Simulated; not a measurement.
**Charge state 0 of I_N in GaN (P6_3mc)**

Aim: the structure, spin and electronic states of I_N in GaN (P6_3mc) with charge 0. The model is a cell of 72 host atoms with 1 N taken out and 1 I put in.

Program: an electronic-structure code. Level of theory: plane-wave PAW DFT, r2SCAN; relaxation and single points of a defect supercell. Results are calculated unless marked as measured.

### Step 1. The structure

The cell holds 72 atoms: 36 Ga, 35 N and 1 I. Cell: a = 9.550 Å, b = 9.550 Å, c = 10.368 Å, α = 90.0°, β = 90.0°, γ = 120.0°. It derives from GaN (space group P6_3mc). Nearest the centre at fractional (0.556, 0.444, 0.438): I35 at 0.00 Å, Ga26 at 1.95 Å, Ga58 at 1.95 Å, Ga34 at 1.95 Å, Ga33 at 1.95 Å, N28 at 3.18 Å, N32 at 3.18 Å, N60 at 3.18 Å.

As a file:

```xyz
72
Lattice="9.5498 0.0000 0.0000 -4.7749 8.2704 0.0000 0.0000 0.0000 10.3677" Properties=species:S:1:pos:R:3 pbc="T T T"
Ga    1.5916    0.9189    2.5873
Ga    0.0000    1.8379    5.1792
N     1.5916    0.9189    4.5405
N     0.0000    1.8379    1.9486
Ga    1.5916    0.9189    7.7711
Ga    0.0000    1.8379   10.3630
N     1.5916    0.9189    9.7243
N     0.0000    1.8379    7.1324
Ga    0.0000    3.6757    2.5873
Ga   -1.5916    4.5947    5.1792
N     0.0000    3.6757    4.5405
N    -1.5916    4.5947    1.9486
Ga    0.0000    3.6757    7.7711
Ga   -1.5916    4.5947   10.3630
N     0.0000    3.6757    9.7243
N    -1.5916    4.5947    7.1324
Ga   -1.5916    6.4325    2.5873
Ga   -3.1833    7.3515    5.1792
N    -1.5916    6.4325    4.5405
N    -3.1833    7.3515    1.9486
Ga   -1.5916    6.4325    7.7711
Ga   -3.1833    7.3515   10.3630
N    -1.5916    6.4325    9.7243
N    -3.1833    7.3515    7.1324
Ga    4.7749    0.9189    2.5873
Ga    3.1833    1.8379    5.1792
N     4.7749    0.9189    4.5405
N     3.1833    1.8379    1.9486
Ga    4.7749    0.9189    7.7711
Ga    3.1833    1.8379   10.3630
N     4.7749    0.9189    9.7243
N     3.1833    1.8379    7.1324
Ga    3.1833    3.6757    2.5873
Ga    1.5916    4.5947    5.1792
I     3.1833    3.6757    4.5405
N     1.5916    4.5947    1.9486
Ga    3.1833    3.6757    7.7711
Ga    1.5916    4.5947   10.3630
N     3.1833    3.6757    9.7243
N     1.5916    4.5947    7.1324
Ga    1.5916    6.4325    2.5873
Ga    0.0000    7.3515    5.1792
N     1.5916    6.4325    4.5405
N     0.0000    7.3515    1.9486
Ga    1.5916    6.4325    7.7711
Ga    0.0000    7.3515   10.3630
N     1.5916    6.4325    9.7243
N     0.0000    7.3515    7.1324
Ga    7.9582    0.9189    2.5873
Ga    6.3665    1.8379    5.1792
N     7.9582    0.9189    4.5405
N     6.3665    1.8379    1.9486
Ga    7.9582    0.9189    7.7711
Ga    6.3665    1.8379   10.3630
N     7.9582    0.9189    9.7243
N     6.3665    1.8379    7.1324
Ga    6.3665    3.6757    2.5873
Ga    4.7749    4.5947    5.1792
N     6.3665    3.6757    4.5405
N     4.7749    4.5947    1.9486
Ga    6.3665    3.6757    7.7711
Ga    4.7749    4.5947   10.3630
N     6.3665    3.6757    9.7243
N     4.7749    4.5947    7.1324
Ga    4.7749    6.4325    2.5873
Ga    3.1833    7.3515    5.1792
N     4.7749    6.4325    4.5405
N     3.1833    7.3515    1.9486
Ga    4.7749    6.4325    7.7711
Ga    3.1833    7.3515   10.3630
N     4.7749    6.4325    9.7243
N     3.1833    7.3515    7.1324
```

Screening for the image-charge correction: ε∞ = (5.83, 5.83, 6.02), ε0 = (10.10, 10.10, 11.19), computed on the host (DFPT, PBEsol, on the r2SCAN cell), and a cell off the functional's own equilibrium shifts the ionic part.

The cell's shortest repeat is 9.5 Å.

### Step 2. Geometry, r2SCAN

Random displacements of about 0.05 Å break the site symmetry at the start, so that the relaxation can reach a distorted minimum if there is one. Forces are taken at one point at (¼, ¼, ¼).

q0.relax/input.yaml

```yaml
crystal:
  lattice:
    - [9.54981763, 0.0, 0.0]
    - [-4.77490882, 8.27038467, 0.0]
    - [0.0, 0.0, 10.36766323]
  atoms:
    - { symbol: Ga, position: [0.22222222, 0.11111111, 0.24955312] }
    - { symbol: Ga, position: [0.11111111, 0.22222222, 0.49955312] }
    - { symbol: "N", position: [0.22222222, 0.11111111, 0.43794688] }
    - { symbol: "N", position: [0.11111111, 0.22222222, 0.18794688] }
    - { symbol: Ga, position: [0.22222222, 0.11111111, 0.74955312] }
    - { symbol: Ga, position: [0.11111111, 0.22222222, 0.99955312] }
    - { symbol: "N", position: [0.22222222, 0.11111111, 0.93794688] }
    - { symbol: "N", position: [0.11111111, 0.22222222, 0.68794688] }
    - { symbol: Ga, position: [0.22222222, 0.44444444, 0.24955312] }
    - { symbol: Ga, position: [0.11111111, 0.55555556, 0.49955312] }
    - { symbol: "N", position: [0.22222222, 0.44444444, 0.43794688] }
    - { symbol: "N", position: [0.11111111, 0.55555556, 0.18794688] }
    - { symbol: Ga, position: [0.22222222, 0.44444444, 0.74955312] }
    - { symbol: Ga, position: [0.11111111, 0.55555556, 0.99955312] }
    - { symbol: "N", position: [0.22222222, 0.44444444, 0.93794688] }
    - { symbol: "N", position: [0.11111111, 0.55555556, 0.68794688] }
    - { symbol: Ga, position: [0.22222222, 0.77777778, 0.24955312] }
    - { symbol: Ga, position: [0.11111111, 0.88888889, 0.49955312] }
    - { symbol: "N", position: [0.22222222, 0.77777778, 0.43794688] }
    - { symbol: "N", position: [0.11111111, 0.88888889, 0.18794688] }
    - { symbol: Ga, position: [0.22222222, 0.77777778, 0.74955312] }
    - { symbol: Ga, position: [0.11111111, 0.88888889, 0.99955312] }
    - { symbol: "N", position: [0.22222222, 0.77777778, 0.93794688] }
    - { symbol: "N", position: [0.11111111, 0.88888889, 0.68794688] }
    - { symbol: Ga, position: [0.55555556, 0.11111111, 0.24955312] }
    - { symbol: Ga, position: [0.44444444, 0.22222222, 0.49955312] }
    - { symbol: "N", position: [0.55555556, 0.11111111, 0.43794688] }
    - { symbol: "N", position: [0.44444444, 0.22222222, 0.18794688] }
    - { symbol: Ga, position: [0.55555556, 0.11111111, 0.74955312] }
    - { symbol: Ga, position: [0.44444444, 0.22222222, 0.99955312] }
    - { symbol: "N", position: [0.55555556, 0.11111111, 0.93794688] }
    - { symbol: "N", position: [0.44444444, 0.22222222, 0.68794688] }
    - { symbol: Ga, position: [0.55555556, 0.44444444, 0.24955312] }
    - { symbol: Ga, position: [0.44444444, 0.55555556, 0.49955312] }
    - { symbol: I, position: [0.55555556, 0.44444444, 0.43794688] }
    - { symbol: "N", position: [0.44444444, 0.55555556, 0.18794688] }
    - { symbol: Ga, position: [0.55555556, 0.44444444, 0.74955312] }
    - { symbol: Ga, position: [0.44444444, 0.55555556, 0.99955312] }
    - { symbol: "N", position: [0.55555556, 0.44444444, 0.93794688] }
    - { symbol: "N", position: [0.44444444, 0.55555556, 0.68794688] }
    - { symbol: Ga, position: [0.55555556, 0.77777778, 0.24955312] }
    - { symbol: Ga, position: [0.44444444, 0.88888889, 0.49955312] }
    - { symbol: "N", position: [0.55555556, 0.77777778, 0.43794688] }
    - { symbol: "N", position: [0.44444444, 0.88888889, 0.18794688] }
    - { symbol: Ga, position: [0.55555556, 0.77777778, 0.74955312] }
    - { symbol: Ga, position: [0.44444444, 0.88888889, 0.99955312] }
    - { symbol: "N", position: [0.55555556, 0.77777778, 0.93794688] }
    - { symbol: "N", position: [0.44444444, 0.88888889, 0.68794688] }
    - { symbol: Ga, position: [0.88888889, 0.11111111, 0.24955312] }
    - { symbol: Ga, position: [0.77777778, 0.22222222, 0.49955312] }
    - { symbol: "N", position: [0.88888889, 0.11111111, 0.43794688] }
    - { symbol: "N", position: [0.77777778, 0.22222222, 0.18794688] }
    - { symbol: Ga, position: [0.88888889, 0.11111111, 0.74955312] }
    - { symbol: Ga, position: [0.77777778, 0.22222222, 0.99955312] }
    - { symbol: "N", position: [0.88888889, 0.11111111, 0.93794688] }
    - { symbol: "N", position: [0.77777778, 0.22222222, 0.68794688] }
    - { symbol: Ga, position: [0.88888889, 0.44444444, 0.24955312] }
    - { symbol: Ga, position: [0.77777778, 0.55555556, 0.49955312] }
    - { symbol: "N", position: [0.88888889, 0.44444444, 0.43794688] }
    - { symbol: "N", position: [0.77777778, 0.55555556, 0.18794688] }
    - { symbol: Ga, position: [0.88888889, 0.44444444, 0.74955312] }
    - { symbol: Ga, position: [0.77777778, 0.55555556, 0.99955312] }
    - { symbol: "N", position: [0.88888889, 0.44444444, 0.93794688] }
    - { symbol: "N", position: [0.77777778, 0.55555556, 0.68794688] }
    - { symbol: Ga, position: [0.88888889, 0.77777778, 0.24955312] }
    - { symbol: Ga, position: [0.77777778, 0.88888889, 0.49955312] }
    - { symbol: "N", position: [0.88888889, 0.77777778, 0.43794688] }
    - { symbol: "N", position: [0.77777778, 0.88888889, 0.18794688] }
    - { symbol: Ga, position: [0.88888889, 0.77777778, 0.74955312] }
    - { symbol: Ga, position: [0.77777778, 0.88888889, 0.99955312] }
    - { symbol: "N", position: [0.88888889, 0.77777778, 0.93794688] }
    - { symbol: "N", position: [0.77777778, 0.88888889, 0.68794688] }
  host:
    repeats: [3, 3, 2]
    atoms:
      - { symbol: Ga, position: [0.66666667, 0.33333333, 0.49910624] }
      - { symbol: Ga, position: [0.33333333, 0.66666667, 0.99910624] }
      - { symbol: "N", position: [0.66666667, 0.33333333, 0.87589376] }
      - { symbol: "N", position: [0.33333333, 0.66666667, 0.37589376] }
basis:
  ecutwfc: 500
  xc_grid: 2
hamiltonian:
  xc: r2scan
  pseudopotentials: { kind: paw, paw: { folder: soft_1 } }
kpoints:
  mp_grid: { grid: [1, 1, 1], shift: [0.25, 0.25, 0.25] }
scf:
  occupations: { method: fixed }
  max_iter: 60
output:
  forces: true
  charged_corrections:
    epsilon: [5.83, 5.83, 6.02]
    static_epsilon: [10.1, 10.1, 11.19]
    defect_position: [0.555556, 0.444444, 0.437947]
relax:
  f_tol: 0.02
  max_steps: 80
  random_displacement: { amplitude: 0.05, seed: 5101 }
checkpoint:
  write: "../q0.relax.run"
  compress: false
  write_wavefunctions: true
  write_every: 100000
```

On the command line:

```sh
$ dft run input.yaml --threads 4 --pin off --max-ram 15073MiB --backend cpu --events-out ev --progress --plain --runs-dir out
```

Numbers of over 12 decimals in the logs are rounded to 6 here.

The program printed:

```text
[... repeated set-up lines and file paths are left out, and long positions are rounded to six places ...]
Engine: dft, aarch64-unknown-linux-gnu
Pseudopotentials: kind: paw
Pseudopotential: Ga, paw, valence charge 13, recommended cutoff 500 eV (meta_gga), soft_1/Ga.paw
Pseudopotential: N, paw, valence charge 5, recommended cutoff 500 eV (meta_gga), soft_1/N.paw
Pseudopotential: I, paw, valence charge 17, recommended cutoff 500 eV (meta_gga), soft_1/I.paw
Functional definition: r2SCAN
  parameter k0 = 0.174
  parameter k1 = 0.065
  parameter a1 = 4.9479
  exchange = r2scan_x(k0 = k0, k1 = k1, a1 = a1)
  correlation = r2scan_c
Crystal: 72 atoms, lattice volume = 818.845 Å³
Basis set: ecut = 500 eV, 20899 PW (Γ), exchange–correlation on 144×144×160 points (8 copies of the dense FFT grid, shifted against one another)
Bands: 402, of which v1, the nominal top of the filled ones, is band 330 counted from 1 (329 counted from 0)
Symmetry: 1 space group operations
k-points: 1
Non-local potential: Ga, projectors of the file, l = 0: 2, l = 1: 2, l = 2: 3, l = 3: 1
Non-local potential: N, projectors of the file, l = 0: 2, l = 1: 2, l = 2: 1
Non-local potential: I, projectors of the file, l = 0: 2, l = 1: 2, l = 2: 2, l = 3: 1
PAW form: soft (Blöchl's): semilocal exchange-correlation on the pseudo side does not see the compensation charge
PAW frozen core: Ga, regenerated for the run's functional (the file was generated under x = pbe(κ = 0.804, μ = 0.219515), c = pbe(β = 0.066725))
PAW frozen core: N, regenerated for the run's functional (the file was generated under x = pbe(κ = 0.804, μ = 0.219515), c = pbe(β = 0.066725))
PAW frozen core: I, regenerated for the run's functional (the file was generated under x = pbe(κ = 0.804, μ = 0.219515), c = pbe(β = 0.066725))
PAW one-centre angular grid: Ga, 590 points (default); XC on 160 Gauss nodes
PAW one-centre angular grid: N, 302 points (default); XC on 160 Gauss nodes
PAW one-centre angular grid: I, 590 points (default); XC on 160 Gauss nodes
Initial density: superposition of atomic densities (chi_scale 0.1, normalization cell, long waves kept (reshape's long-wave potential 0.03 eV rms))
Initial wavefunctions: pseudopotential atomic-orbital guess
Functional: x = r2scan, c = r2scan; τ floored in thin density (d = 2e-4 eV/Å³)
SCF iter   1: F=—  HF=-157484.502925 eV  |F-HF|=—  |Δ(HF+E_count)|=         —  Δρ=1.16e-1  dr2=1.04e2  dr2_τ=1.05e1  ethr=3.10e-3  ⟨swp⟩=5.0  Hψ=1385  notcnv=0  defer=69
preconditioner: auto → Resta (q_TF=auto, 2.632 Å⁻¹)  ε∞=4.4  [insulator: Δε(μ)=0.759 eV  Ē_g=17.981 eV  n_scr=242 (ndim 8)  ℏωp=33.1 eV  f_vac=0.000  ε∞_Penn≈4.4]
SCF iter   2: F=—  HF=-157462.857715 eV  |F-HF|=—  |Δ(HF+E_count)|=    2.16e1  Δρ=5.08e-2  dr2=1.31e1  dr2_τ=1.48e0  ethr=3.10e-3  ⟨swp⟩=4.0  Hψ=786  notcnv=0  defer=69
SCF iter   3: F=—  HF=-157464.089085 eV  |F-HF|=—  |Δ(HF+E_count)|=    1.23e0  Δρ=2.00e-2  dr2=3.07e0  dr2_τ=1.31e-1  ethr=1.98e-3  ⟨swp⟩=4.0  Hψ=678  notcnv=0  defer=68
SCF iter   4: F=—  HF=-157464.018449 eV  |F-HF|=—  |Δ(HF+E_count)|=   7.06e-2  Δρ=7.86e-3  dr2=1.91e0  dr2_τ=2.80e-2  ethr=4.66e-4  ⟨swp⟩=4.0  Hψ=777  notcnv=0  defer=70
SCF iter   5: F=—  HF=-157463.923199 eV  |F-HF|=—  |Δ(HF+E_count)|=   9.53e-2  Δρ=3.73e-3  dr2=2.58e-1  dr2_τ=4.60e-3  ethr=2.89e-4  ⟨swp⟩=4.0  Hψ=427  notcnv=0  defer=70
SCF iter   6: F=—  HF=-157463.925076 eV  |F-HF|=—  |Δ(HF+E_count)|=   1.88e-3  Δρ=2.53e-3  dr2=7.57e-2  dr2_τ=2.63e-3  ethr=3.91e-5  ⟨swp⟩=4.0  Hψ=771  notcnv=0  defer=70
SCF iter   7: F=—  HF=-157463.915851 eV  |F-HF|=—  |Δ(HF+E_count)|=   9.23e-3  Δρ=1.02e-3  dr2=2.18e-2  dr2_τ=5.45e-4  ethr=1.15e-5  ⟨swp⟩=4.0  Hψ=670  notcnv=0  defer=70
SCF iter   8: F=—  HF=-157463.914327 eV  |F-HF|=—  |Δ(HF+E_count)|=   1.52e-3  Δρ=3.04e-4  dr2=1.60e-3  dr2_τ=6.51e-5  ethr=3.30e-6  ⟨swp⟩=2.0  Hψ=661  notcnv=0  defer=70
SCF iter   9: F=—  HF=-157463.914876 eV  |F-HF|=—  |Δ(HF+E_count)|=   5.49e-4  Δρ=1.39e-4  dr2=4.52e-4  dr2_τ=9.15e-6  ethr=2.43e-7  ⟨swp⟩=3.0  Hψ=729  notcnv=0  defer=70
SCF iter  10: F=—  HF=-157463.914864 eV  |F-HF|=—  |Δ(HF+E_count)|=   1.26e-5  Δρ=5.29e-5  dr2=4.56e-5  dr2_τ=1.18e-6  ethr=6.86e-8  ⟨swp⟩=2.0  Hψ=659  notcnv=0  defer=70
SCF iter  11: F=-157463.914864 eV  HF=-157463.914868 eV  |F-HF|=3.49e-6  |Δ(HF+E_count)|=   4.27e-6  Δρ=2.47e-5  dr2=6.58e-6  dr2_τ=4.83e-7  ethr=1.52e-9  ⟨swp⟩=7.0  Hψ=1398  notcnv=0
SCF 1 converged in 11 iterations: F = -157463.914864 eV  dr2 = 6.58e-6
  greatest PAW one-centre occupation: 1.000 electrons in one spin orbital (limit 2), on the I atom at site 34 (counted from 0), in its partial waves of l = 2
relax step   1: F+E_penalty+E_count = -157463.91486445 eV  Δ(F+E_penalty+E_count) = +0.000e0 eV  max|allowed force component| = 2.190e1 eV/Å  Δτ_max = 0.0000 Å  (11 SCF iters, dr2 threshold 1.00e-5 eV, accepted)
[...]
relax step   2: F+E_penalty+E_count = -157475.63787441 eV  Δ(F+E_penalty+E_count) = -1.172e1 eV  max|allowed force component| = 1.081e1 eV/Å  Δτ_max = 0.1949 Å  (8 SCF iters, dr2 threshold 1.00e-4 eV, accepted)
relax step   3: F+E_penalty+E_count = -157482.33158866 eV  Δ(F+E_penalty+E_count) = -6.694e0 eV  max|allowed force component| = 4.627e0 eV/Å  Δτ_max = 0.1948 Å  (7 SCF iters, dr2 threshold 1.00e-4 eV, accepted)
relax step   4: F+E_penalty+E_count = -157484.58994251 eV  Δ(F+E_penalty+E_count) = -2.258e0 eV  max|allowed force component| = 1.361e0 eV/Å  Δτ_max = 0.1988 Å  (7 SCF iters, dr2 threshold 1.00e-4 eV, accepted)
relax step   5: F+E_penalty+E_count = -157485.00788803 eV  Δ(F+E_penalty+E_count) = -4.179e-1 eV  max|allowed force component| = 5.229e-1 eV/Å  Δτ_max = 0.2000 Å  (7 SCF iters, dr2 threshold 1.00e-4 eV, accepted)
relax step   6: F+E_penalty+E_count = -157485.24468505 eV  Δ(F+E_penalty+E_count) = -2.368e-1 eV  max|allowed force component| = 8.274e-1 eV/Å  Δτ_max = 0.1951 Å  (8 SCF iters, dr2 threshold 2.37e-5 eV, accepted)
relax step   7: F+E_penalty+E_count = -157485.35502872 eV  Δ(F+E_penalty+E_count) = -1.103e-1 eV  max|allowed force component| = 5.136e-1 eV/Å  Δτ_max = 0.0805 Å  (5 SCF iters, dr2 threshold 1.00e-4 eV, accepted)
relax step   8: F+E_penalty+E_count = -157485.36662791 eV  Δ(F+E_penalty+E_count) = -1.160e-2 eV  max|allowed force component| = 1.004e0 eV/Å  Δτ_max = 0.1148 Å  (6 SCF iters, dr2 threshold 1.00e-4 eV, accepted)
relax step   9: F+E_penalty+E_count = -157485.44605094 eV  Δ(F+E_penalty+E_count) = -7.942e-2 eV  max|allowed force component| = 1.579e-1 eV/Å  Δτ_max = 0.0803 Å  (5 SCF iters, dr2 threshold 1.00e-4 eV, accepted)
relax step  10: F+E_penalty+E_count = -157485.45382114 eV  Δ(F+E_penalty+E_count) = -7.770e-3 eV  max|allowed force component| = 9.690e-2 eV/Å  Δτ_max = 0.0090 Å  (6 SCF iters, dr2 threshold 1.56e-6 eV, accepted)
relax step  11: F+E_penalty+E_count = -157485.45565642 eV  Δ(F+E_penalty+E_count) = -1.835e-3 eV  max|allowed force component| = 4.143e-2 eV/Å  Δτ_max = 0.0116 Å  (6 SCF iters, dr2 threshold 5.87e-7 eV, accepted)
[...]
relax step  12: F+E_penalty+E_count = -157485.45626925 eV  Δ(F+E_penalty+E_count) = -6.128e-4 eV  max|allowed force component| = 1.807e-2 eV/Å  Δτ_max = 0.0099 Å  (6 SCF iters, accepted)
NSCF: frozen V_eff on 1 k-points
the band table was solved once a step of the walk had ended and its energy, with any forces and stress, was formed, with the checks that follow a solve (1545 applications of the Hamiltonian). They found nothing against the state; [...]
iter 1 solved again at ethr=5.66e-12 eV; its pass at ethr=3.10e-3 eV (dr2=3.74e-8 eV) is discarded
SCF iter   1: F=—  HF=-157485.456269 eV  |F-HF|=—  |Δ(HF+E_count)|=         —  Δρ=2.41e-6  dr2=3.75e-8  dr2_τ=2.48e-9  ethr=5.66e-12  ⟨swp⟩=2.0  Hψ=1442  notcnv=0
SCF iter   2: F=-157485.456269 eV  HF=-157485.456269 eV  |F-HF|=8.35e-9  |Δ(HF+E_count)|=   6.66e-9  Δρ=1.29e-6  dr2=1.12e-8  dr2_τ=4.15e-10  ethr=5.66e-12  ⟨swp⟩=4.0  Hψ=1349  notcnv=0
SCF 13 converged in 2 iterations: F = -157485.456269 eV  dr2 = 1.12e-8
NSCF: frozen V_eff on 1 k-points
the band table was solved once a step of the walk had ended and its energy, with any forces and stress, was formed, with the checks that follow a solve (1145 applications of the Hamiltonian). They found nothing against the state; [...]
SCF converged after 2 iterations
Free energy (F): -157485.456269 eV
Harris-Foulkes:  -157485.456269 eV  (|F-HF|=8.35e-9)
Internal energy: -157485.456269 eV  (E = F + TS)
E sigma→0 (E₀):  -157485.456269 eV
Fermi energy:    12.764653 eV
--- Per-component energies (eV) ---
  E_band       = -626.567056
  E_kinetic    = 8726.336632
  E_local      = -51972.706707  (includes V_loc(G=0)·N_el)
  E_nonlocal   = -1828.838615
  E_hartree    = 32925.766433
  E_xc         = -4230.411964
  E_vxc        = -5100.545405  (∫ρ·V_xc dr)
  E_paw        = -81758.681777  (= ΣΔE_a)
  E_vpaw       = -16579.972859  (= ΣTr[D̂ρ^β])
  E_aug_tail   = 0.000348  (compensation charges beyond the density's cutoff)
  E_vtau       = 277.627614  (kinetic-family band-sum trace: ∫τ·v_τ [+ j·A + Jᵃ·Aᵃ] dr)
  E_ewald      = -59322.448591
  E_core_change = -24.472030  (= ΣΔE_core)
  E_smearing   = -0.000000  (= −TS)
  E_closure    = -0.000000  (closes the sum)
  Σ components = -157485.456269   (vs F -157485.456269, Δ=0.00e0)
--- Forces (eV/Å), atoms counted from 1 ---
  atom   1  Ga     0.00009188     0.00007815     0.00263833
  atom   2  Ga     0.00424997    -0.00446893     0.00250687
  [... 23 atoms left out ...]
  atom  26  Ga     0.00220505    -0.00363523     0.00490249
  [... 1 atom left out ...]
  atom  28  N      0.00121590    -0.00182010    -0.00275066
  [... 3 atoms left out ...]
  atom  32  N      0.00260574     0.00181857    -0.00055727
  atom  33  Ga     0.00350863    -0.00060365    -0.00420894
  atom  34  Ga    -0.00844108     0.00287274     0.00061270
  atom  35  I      0.00167899    -0.00599291     0.01808531
  atom  36  N     -0.00181228     0.00123768    -0.00852768
  [... 21 atoms left out ...]
  atom  58  Ga     0.00630764     0.00164411     0.00316304
  [... 1 atom left out ...]
  atom  60  N      0.00073512    -0.00011065    -0.00514885
  [... 3 atoms left out ...]
  atom  64  N     -0.00039331    -0.00373605     0.00027100
  [... 8 atoms left out ...]
  max |Σ_I F_I| component: 1.77e-3 eV/Å
--- Band table (eV) ---
  k-point 0: bands = ["-36.2771", "-36.2716", "-36.2318", "-36.2313", [... 394 left out ...] "19.0703", "19.1590", "19.2148", "19.3566"]
--- Relaxed structure (12 steps of the walk, 12 accepted, 0 SCFs on fresh bases) ---
  F+E_penalty+E_count = -157485.45626925 eV   max|allowed force component| = 1.807e-2 eV/Å
  atoms:
    - { symbol: Ga, position: [0.221635, 0.110124, 0.248383] }
    - { symbol: Ga, position: [0.110721, 0.222692, 0.498940] }
    [... 23 atoms left out ...]
    - { symbol: Ga, position: [0.421363, 0.170258, 0.515975] }
    [... 1 atom left out ...]
    - { symbol: N, position: [0.441613, 0.214238, 0.182041] }
    [... 3 atoms left out ...]
    - { symbol: N, position: [0.442763, 0.216750, 0.696194] }
    - { symbol: Ga, position: [0.556477, 0.443652, 0.193928] }
    - { symbol: Ga, position: [0.395035, 0.604785, 0.529487] }
    - { symbol: I, position: [0.545917, 0.454382, 0.438081] }
    - { symbol: N, position: [0.442281, 0.557762, 0.175589] }
    [... 21 atoms left out ...]
    - { symbol: Ga, position: [0.829889, 0.578721, 0.515982] }
    [... 1 atom left out ...]
    - { symbol: N, position: [0.785843, 0.558481, 0.182176] }
    [... 3 atoms left out ...]
    - { symbol: N, position: [0.783096, 0.557220, 0.696102] }
    [... 8 atoms left out ...]
```

Run time: 7.2 min. Hardware: 4 threads of Arm Neoverse V1, shared host; peak memory 2.8 GiB.

[end of part 1 of 2]

[Logs are printed without paths, hosts, clocks, repeated set-up lines and the standing remarks that a program may print on its own settings, such as how far it seeks lower states.]

[Hosts, paths, dates, database ids (printed as entryN), source tags and the programs' standing remarks are cut or masked in the printed files.]

[A defect's name tells the site on which it was built; relaxed atoms can leave that site.]

[For some hosts the program warned that the k-mesh of the response run may be too coarse for force constants and the static dielectric constant; such warnings are not shown here.]
